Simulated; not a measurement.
# The antisite As_Ga in GaAs (F-43m) at charge +1

How does the lattice of GaAs (F-43m) respond to As_Ga at charge +1, and which states lie at the filling edge? The model is a cell of 64 host atoms with 1 Ga taken out and 1 As put in.

Method: plane-wave PAW DFT, PBEsol; relaxation and single points of a defect supercell at fixed charge in a uniform background.

## (1) The starting structure

The cell holds 64 atoms: 31 Ga and 33 As. Cell: a = 11.320 Å, b = 11.320 Å, c = 11.320 Å, α = 90.0°, β = 90.0°, γ = 90.0°. It derives from GaAs (space group F-43m). Nearest the centre at fractional (0.500, 0.500, 0.500): As57 at 0.00 Å, As53 at 2.45 Å, As31 at 2.45 Å, As8 at 2.45 Å, As46 at 2.45 Å, Ga59 at 4.00 Å, Ga60 at 4.00 Å, Ga58 at 4.00 Å. The cell carries charge +1.

Structure file:

```xyz
64
Lattice="11.3200 0.0000 0.0000 0.0000 0.0000 -11.3200 0.0000 11.3200 0.0000" Properties=species:S:1:pos:R:3 pbc="T T T"
Ga    0.0000    0.0000    0.0000
Ga    0.0000    2.8300   -2.8300
Ga    2.8300    2.8300    0.0000
Ga    2.8300    0.0000   -2.8300
As    1.4150    4.2450   -1.4150
As    1.4150    1.4150   -4.2450
As    4.2450    1.4150   -1.4150
As    4.2450    4.2450   -4.2450
Ga    0.0000    5.6600    0.0000
Ga    0.0000    8.4900   -2.8300
Ga    2.8300    8.4900    0.0000
Ga    2.8300    5.6600   -2.8300
As    1.4150    9.9050   -1.4150
As    1.4150    7.0750   -4.2450
As    4.2450    7.0750   -1.4150
As    4.2450    9.9050   -4.2450
Ga    0.0000    0.0000   -5.6600
Ga    0.0000    2.8300   -8.4900
Ga    2.8300    2.8300   -5.6600
Ga    2.8300    0.0000   -8.4900
As    1.4150    4.2450   -7.0750
As    1.4150    1.4150   -9.9050
As    4.2450    1.4150   -7.0750
As    4.2450    4.2450   -9.9050
Ga    0.0000    5.6600   -5.6600
Ga    0.0000    8.4900   -8.4900
Ga    2.8300    8.4900   -5.6600
Ga    2.8300    5.6600   -8.4900
As    1.4150    9.9050   -7.0750
As    1.4150    7.0750   -9.9050
As    4.2450    7.0750   -7.0750
As    4.2450    9.9050   -9.9050
Ga    5.6600    0.0000    0.0000
Ga    5.6600    2.8300   -2.8300
Ga    8.4900    2.8300    0.0000
Ga    8.4900    0.0000   -2.8300
As    7.0750    4.2450   -1.4150
As    7.0750    1.4150   -4.2450
As    9.9050    1.4150   -1.4150
As    9.9050    4.2450   -4.2450
Ga    5.6600    5.6600    0.0000
Ga    5.6600    8.4900   -2.8300
Ga    8.4900    8.4900    0.0000
Ga    8.4900    5.6600   -2.8300
As    7.0750    9.9050   -1.4150
As    7.0750    7.0750   -4.2450
As    9.9050    7.0750   -1.4150
As    9.9050    9.9050   -4.2450
Ga    5.6600    0.0000   -5.6600
Ga    5.6600    2.8300   -8.4900
Ga    8.4900    2.8300   -5.6600
Ga    8.4900    0.0000   -8.4900
As    7.0750    4.2450   -7.0750
As    7.0750    1.4150   -9.9050
As    9.9050    1.4150   -7.0750
As    9.9050    4.2450   -9.9050
As    5.6600    5.6600   -5.6600
Ga    5.6600    8.4900   -8.4900
Ga    8.4900    8.4900   -5.6600
Ga    8.4900    5.6600   -8.4900
As    7.0750    9.9050   -7.0750
As    7.0750    7.0750   -9.9050
As    9.9050    7.0750   -7.0750
As    9.9050    9.9050   -9.9050
```

The host's dielectric constants go in as inputs: 14.26 for the electrons alone, 16.21 with the ions, computed on the host (DFPT, PBEsol).

The cell's shortest repeat is 11.3 Å.

Spin is on, and the cell's moment is fixed at 1 μB.

## (2) Relaxation, PBEsol

Each atom starts 0.04 Å or so off its site in a random direction: a symmetric start keeps its symmetry, and would miss off-centre moves and Jahn–Teller distortions. Forces are taken at one point at (¼, ¼, ¼). The cell holds 1 electron fewer than the neutral one, with a uniform background that keeps it neutral on the whole. The electron count is odd, so at least one spin is unpaired; this run locks the moment at 1 μB.

File qp1_M1.relax/input.yaml:

```yaml
crystal:
  lattice:
    - [5.66, 0.0, 0.0]
    - [0.0, 0.0, -5.66]
    - [0.0, 5.66, 0.0]
  atoms:
    - { symbol: Ga, position: [0.0, 0.0, 0.0] }
    - { symbol: Ga, position: [0.0, 0.5, 0.5] }
    - { symbol: Ga, position: [0.5, 0.0, 0.5] }
    - { symbol: Ga, position: [0.5, 0.5, 0.0] }
    - { symbol: As, position: [0.25, 0.25, 0.75] }
    - { symbol: As, position: [0.25, 0.75, 0.25] }
    - { symbol: As, position: [0.75, 0.25, 0.25] }
    - { symbol: As, position: [0.75, 0.75, 0.75] }
  supercell: [2, 2, 2]
  defects: [{ substitution: { at: 56, symbol: As } }]
total_charge: 1
basis:
  ecutwfc: 420
  xc_grid: 2
hamiltonian:
  xc: pbesol
  pseudopotentials: { kind: paw, paw: { folder: soft_1 }, xc_functional: pbe }
kpoints:
  mp_grid: { grid: [1, 1, 1], shift: [0.25, 0.25, 0.25] }
magnetization:
  spin_polarized: true
  initial_magnetization: 1
  spin_locking: { lock_magnetization: hard }
scf:
  occupations: { method: fixed }
  max_iter: 100
output:
  forces: true
  charged_corrections:
    epsilon: 14.26
    static_epsilon: 16.21
    defect_position: [0.5, 0.5, 0.5]
relax:
  f_tol: 0.015
  max_steps: 60
  random_displacement: { amplitude: 0.04, seed: 3931 }
checkpoint:
  write: "../qp1_M1.relax.run"
  compress: false
  write_wavefunctions: true
  write_every: 100000
```

Launch:

```console
$ dft run input.yaml --threads 32 --pin off --max-ram 84787MiB --backend cuda --events-out ev --progress --plain --runs-dir out --max-vram 78GiB
```

Numbers of over 12 decimals in the logs are rounded to 6 here.

The program printed:

```text
[... repeated set-up lines and file paths are left out, and long positions are rounded to six places ...]
Engine: dft, aarch64-unknown-linux-gnu
Pseudopotentials: kind: paw
Pseudopotential: Ga, paw, valence charge 13, recommended cutoff 420 eV (normal), soft_1/Ga.paw
Pseudopotential: As, paw, valence charge 15, recommended cutoff 420 eV (normal), soft_1/As.paw
Functional definition: PBEsol
  exchange = pbesol_x
  correlation = pbesol_c
[...]
Crystal: 64 atoms, lattice volume = 1450.572 Å³
Basis set: ecut = 420 eV, 28353 PW (Γ), exchange–correlation on 160×160×160 points (8 copies of the dense FFT grid, shifted against one another)
Bands: 539, of which v1, the nominal top of the filled ones, is band 449 counted from 1 (448 counted from 0)
Symmetry: 1 space group operations
k-points: 1
Non-local potential: Ga, projectors of the file, l = 0: 2, l = 1: 2, l = 2: 3, l = 3: 1
Non-local potential: As, projectors of the file, l = 0: 2, l = 1: 2, l = 2: 3, l = 3: 1
PAW form: soft (Blöchl's): semilocal exchange-correlation on the pseudo side does not see the compensation charge
PAW frozen core: Ga, regenerated for the run's functional, and the local potential with it (the file was generated under x = pbe(κ = 0.804, μ = 0.219515), c = pbe(β = 0.066725))
PAW frozen core: As, regenerated for the run's functional, and the local potential with it (the file was generated under x = pbe(κ = 0.804, μ = 0.219515), c = pbe(β = 0.066725))
PAW one-centre angular grid: Ga, 590 points (default); XC on 64 Gauss nodes
PAW one-centre angular grid: As, 590 points (default); XC on 64 Gauss nodes
Initial density: superposition of atomic densities (chi_scale 0.1, normalization cell)
Starting moments: Σ|m| = 1 μB on 64 of 64 sites
Initial wavefunctions: pseudopotential atomic-orbital guess
[...]
Functional: x = pbesol(κ = 0.804, μ = 0.123457), c = pbesol(β = 0.046)
iter 1 solved again at ethr=2.46e-3 eV; its pass at ethr=3.10e-3 eV (dr2=2.20e1 eV) is discarded
SCF iter   1: F=—  HF=-274900.287092 eV  |Δ(HF+E_count)|=         —  Δρ=1.98e-2 (↑1.90e-2 ↓1.98e-2)  dr2=2.20e1  dr2_m=4.35e-2  M=1.000 μB ∫|m|=1.024 μB  Hψ=4550
preconditioner: auto → Resta (q_TF=auto, 2.518 Å⁻¹)  ε∞=3.8  [insulator: Δε(μ)=0.556 eV  Ē_g=13.990 eV  n_scr=388 (ndim 8)  ℏωp=23.2 eV  f_vac=0.001  ε∞_Penn≈3.8]
spin=Collinear: Resta preconditioning applied to the charge; magnetization (m = ρ↑ − ρ↓) channel mixes plain (no charge-response kernel on spin).
SCF iter   2: F=—  HF=-274897.236721 eV  |Δ(HF+E_count)|=    3.05e0  Δρ=1.50e-2 (↑1.43e-2 ↓1.50e-2)  dr2=1.06e1  dr2_m=2.32e-2  M=1.000 μB ∫|m|=1.030 μB  Hψ=920
[...]
SCF iter   9: F=-274895.094503 eV  HF=-274895.094500 eV  |Δ(HF+E_count)|=   6.19e-6  Δρ=6.71e-6 (↑6.47e-6 ↓6.71e-6)  dr2=1.56e-6  dr2_m=3.11e-9  M=1.000 μB ∫|m|=1.107 μB  Hψ=3209
SCF 1 converged in 9 iterations: F = -274895.094503 eV  dr2 = 1.56e-6
  greatest PAW one-centre occupation: 0.999 electrons in one spin orbital (limit 2), on the As atom at site 56 (counted from 0), in its partial waves of l = 2
relax step   1: F+E_penalty+E_count = -274895.09450280 eV  Δ(F+E_penalty+E_count) = +0.000e0 eV  max|allowed force component| = 8.472e-1 eV/Å  Δτ_max = 0.0000 Å  (9 SCF iters, dr2 threshold 5.63e-6 eV, accepted)
[... the SCF cycles and remarks between the steps are left out from here to the last step ...]
relax step   2: F+E_penalty+E_count = -274895.75506033 eV  Δ(F+E_penalty+E_count) = -6.606e-1 eV  max|allowed force component| = 1.647e-1 eV/Å  Δτ_max = 0.1107 Å  (6 SCF iters, dr2 threshold 4.49e-5 eV, accepted)
relax step   3: F+E_penalty+E_count = -274895.78993714 eV  Δ(F+E_penalty+E_count) = -3.488e-2 eV  max|allowed force component| = 6.292e-2 eV/Å  Δτ_max = 0.0457 Å  (6 SCF iters, dr2 threshold 1.69e-6 eV, accepted)
relax step   4: F+E_penalty+E_count = -274895.76868812 eV  Δ(F+E_penalty+E_count) = +2.125e-2 eV  max|allowed force component| = 2.851e-1 eV/Å  Δτ_max = 0.0980 Å  (7 SCF iters, dr2 threshold 2.47e-7 eV, rejected (line search))
[...]
SCF iter   1: F=—  HF=-274895.792796 eV  |Δ(HF+E_count)|=         —  Δρ=6.85e-4 (↑5.38e-4 ↓6.85e-4)  dr2=1.26e-2  dr2_m=6.04e-4  M=1.000 μB ∫|m|=1.112 μB  Hψ=2809
[...]
SCF iter   2: F=—  HF=-274895.790331 eV  |Δ(HF+E_count)|=   2.47e-3  Δρ=4.90e-4 (↑3.90e-4 ↓4.90e-4)  dr2=6.26e-3  dr2_m=3.25e-4  M=1.000 μB ∫|m|=1.112 μB  Hψ=1392
SCF iter   3: F=—  HF=-274895.792118 eV  |Δ(HF+E_count)|=   1.79e-3  Δρ=5.00e-5 (↑5.00e-5 ↓4.90e-5)  dr2=1.57e-4  dr2_m=3.37e-6  M=1.000 μB ∫|m|=1.112 μB  Hψ=1811
SCF iter   4: F=—  HF=-274895.789854 eV  |Δ(HF+E_count)|=   2.26e-3  Δρ=2.17e-5 (↑2.17e-5 ↓2.00e-5)  dr2=3.03e-5  dr2_m=4.88e-7  M=1.000 μB ∫|m|=1.112 μB  Hψ=1802
SCF iter   5: F=—  HF=-274895.792626 eV  |Δ(HF+E_count)|=   2.77e-3  Δρ=6.53e-6 (↑6.22e-6 ↓6.53e-6)  dr2=2.59e-6  dr2_m=3.30e-8  M=1.000 μB ∫|m|=1.112 μB  Hψ=1800
SCF iter   6: F=—  HF=-274895.792627 eV  |Δ(HF+E_count)|=   6.65e-7  Δρ=3.04e-6 (↑3.03e-6 ↓3.04e-6)  dr2=6.19e-7  dr2_m=3.59e-9  M=1.000 μB ∫|m|=1.112 μB  Hψ=1785
SCF iter   7: F=-274895.792627 eV  HF=-274895.792627 eV  |Δ(HF+E_count)|=   9.10e-8  Δρ=1.15e-6 (↑1.15e-6 ↓1.15e-6)  dr2=9.80e-8  dr2_m=3.00e-10  M=1.000 μB ∫|m|=1.112 μB  Hψ=3722
SCF 5 converged in 7 iterations: F = -274895.792627 eV  dr2 = 9.80e-8
relax step   5: F+E_penalty+E_count = -274895.79262683 eV  Δ(F+E_penalty+E_count) = -2.690e-3 eV  max|allowed force component| = 4.696e-3 eV/Å  Δτ_max = 0.0150 Å  (7 SCF iters, accepted)
[...]
NSCF: frozen V_eff on 1 k-points
the band table was solved once a step of the walk had ended and its energy, with any forces and stress, was formed, with the checks that follow a solve (4375 applications of the Hamiltonian). They found nothing against the state; [...]
SCF converged after 7 iterations
Stability checked in part: among states of this total moment the steps that led to this state did not find it unstable. No probe was made; neither looks for a lower state of another moment (fixed_total_moment; see scf.lower_state_search)
Magnetization: 1.0000 μB (449.0000 up, 448.0000 down)
Absolute magnetization: 1.0992 μB (∫|ρ↑−ρ↓|, with the PAW one-centre terms)
Spin contamination: 0.0013 ħ² per cell (⟨S²⟩ above its minimum at these occupations)
Per-site moments (μB) at R_I (Å): [(-4.849265449838119e-5, 1.009772), (0.000724097, 1.009452), (0.000723875, 1.009476), [... 6 left out ...]
Free energy (F): -274895.792627 eV
Harris-Foulkes:  -274895.792627 eV  (|F-HF|=1.49e-8)
Internal energy: -274895.792627 eV  (E = F + TS)
E sigma→0 (E₀):  -274895.792627 eV
Fermi energy:    8.015994 (↑ 8.015994, ↓ 7.517213) eV
--- Per-component energies (eV) ---
  E_band       = -10587.808687
  E_kinetic    = 6688.089033
  E_local      = -117817.161326  (includes V_loc(G=0)·N_el)
  E_nonlocal   = -15791.363469
  E_hartree    = 68422.533529
  E_xc         = -4250.124774
  E_vxc        = -4161.679653  (∫ρ·V_xc dr)
  E_paw        = -125558.085795  (= ΣΔE_a)
  E_vpaw       = -16350.749779  (= ΣTr[D̂ρ^β])
  E_aug_tail   = -0.007704  (compensation charges beyond the density's cutoff)
  E_ewald      = -86648.316670
  E_core_change = 58.644549  (= ΣΔE_core)
  E_smearing   = -0.000000  (= −TS)
  E_closure    = -0.000000  (closes the sum)
  E_deformation_potential = 13.871878  (in the stress; not in F)
  Σ components = -274895.792627   (vs F -274895.792627, Δ=0.00e0)
--- Forces (eV/Å), atoms counted from 1 ---
  atom   1  Ga    -0.00119042     0.00151255     0.00077423
  atom   2  Ga    -0.00009561     0.00098109     0.00060820
  [... 4 atoms left out ...]
  [... 58 more lines of this table ...]
  max |Σ_I F_I| component: 1.10e-5 eV/Å
--- Charged-cell corrections in eV (Makov–Payne, q = +1.000 e, ε = 16.210) ---
  F (periodic)     = -274895.792627  (uncorrected; the corrections below are reported, never added to it)
  E_corr1          = +0.111326  (monopole, q²α_M/2εL)
  F Makov-Payne    = -274895.681301  (F + E_corr1; no measured alignment; for a localised charge, not one spread in a band: unchecked)
  no potential alignment in this run, which stands beside a crystal: run the host's input off dft write-host-input, and read the two finished runs by dft place-levels (neither reads a slab, a wire or a sheet, whose cell leaves a vacuum)
--- Band table (eV) ---
  k-point 0 ↑: bands = ["-28.6625", "-28.6538", "-28.6536", "-28.6455", "-28.6454", "-27.8917", "-27.8574", "-27.8574", "-27.7973", [... rest cut ...]
  k-point 0 ↓: bands = ["-28.6262", "-28.6253", "-28.6252", "-28.6170", "-28.6169", "-27.8794", "-27.8476", "-27.8475", "-27.7692", [... rest cut ...]
--- Relaxed structure (5 steps of the walk, 4 accepted, 0 SCFs on fresh bases) ---
  F+E_penalty+E_count = -274895.79262683 eV   max|allowed force component| = 4.696e-3 eV/Å
  atoms:
    - { symbol: Ga, position: [4.255387539523815e-5, 9.175237421290743e-5, -0.000262] }
    - { symbol: Ga, position: [0.000505, 0.249832, 0.249584] }
    [... 4 atoms left out ...]
  [... 58 more lines of this table ...]
```

The job ended after 6.6 s (1 × NVIDIA GB200 with 32 threads of Arm Neoverse V2, shared host; peak memory 2.6 GiB; 20 s of CPU time).

The steps of the relaxation:

| step | energy less that of the first step (eV) | largest force component (eV/Å) |
| --- | --- | --- |
| 1 | 0.0000 | 0.8472 |
| 2 | -0.6606 | 0.1647 |
| 3 | -0.6954 | 0.0629 |
| 4 | -0.6742 | 0.2851 |
| 5 | -0.6981 | 0.0047 |

Relaxation step 4 was tried and not accepted.

The atoms that moved most (Å, from the sites as typed, ahead of the random displacement, the mean shift of all atoms taken out):

| atom | dx | dy | dz | length |
| --- | --- | --- | --- | --- |
| As53 | 0.044 | -0.090 | -0.044 | 0.109 |
| As46 | 0.042 | 0.043 | 0.088 | 0.107 |
| As31 | -0.087 | 0.043 | -0.042 | 0.106 |
| Ga51 | 0.029 | -0.036 | 0.032 | 0.057 |
| Ga50 | -0.032 | -0.036 | -0.029 | 0.056 |
| Ga42 | -0.032 | 0.029 | 0.036 | 0.056 |
| Ga27 | -0.035 | 0.029 | 0.032 | 0.056 |
| Ga44 | 0.028 | -0.031 | 0.036 | 0.056 |

The largest force component ends at 0.0047 eV/Å, within the tolerance of 0.015 eV/Å. The energy fell by 0.70 eV, counted from the randomly displaced start.

Neighbours of As57 at the end:

| atom | distance (Å) |
| --- | --- |
| As8 | 2.512 |
| As31 | 2.538 |
| As46 | 2.538 |
| As53 | 2.540 |
| Ga59 | 3.984 |
| Ga60 | 3.984 |
| Ga58 | 3.985 |
| Ga28 | 4.048 |
| Ga44 | 4.048 |
| Ga51 | 4.048 |
| Ga50 | 4.049 |
| Ga27 | 4.049 |
| Ga42 | 4.049 |
| Ga34 | 4.051 |
| Ga12 | 4.051 |
| Ga19 | 4.052 |

(Part 1 of 2 ends here.)

[Logs are printed without paths, hosts, clocks, repeated set-up lines and the standing remarks that a program may print on its own settings, such as how far it seeks lower states.]

[Hosts, paths, dates, database ids (printed as entryN), source tags and the programs' standing remarks are cut or masked in the printed files.]

[A defect's name tells the site on which it was built; relaxed atoms can leave that site.]

[For some hosts the program warned that the k-mesh of the response run may be too coarse for force constants and the static dielectric constant; such warnings are not shown here.]
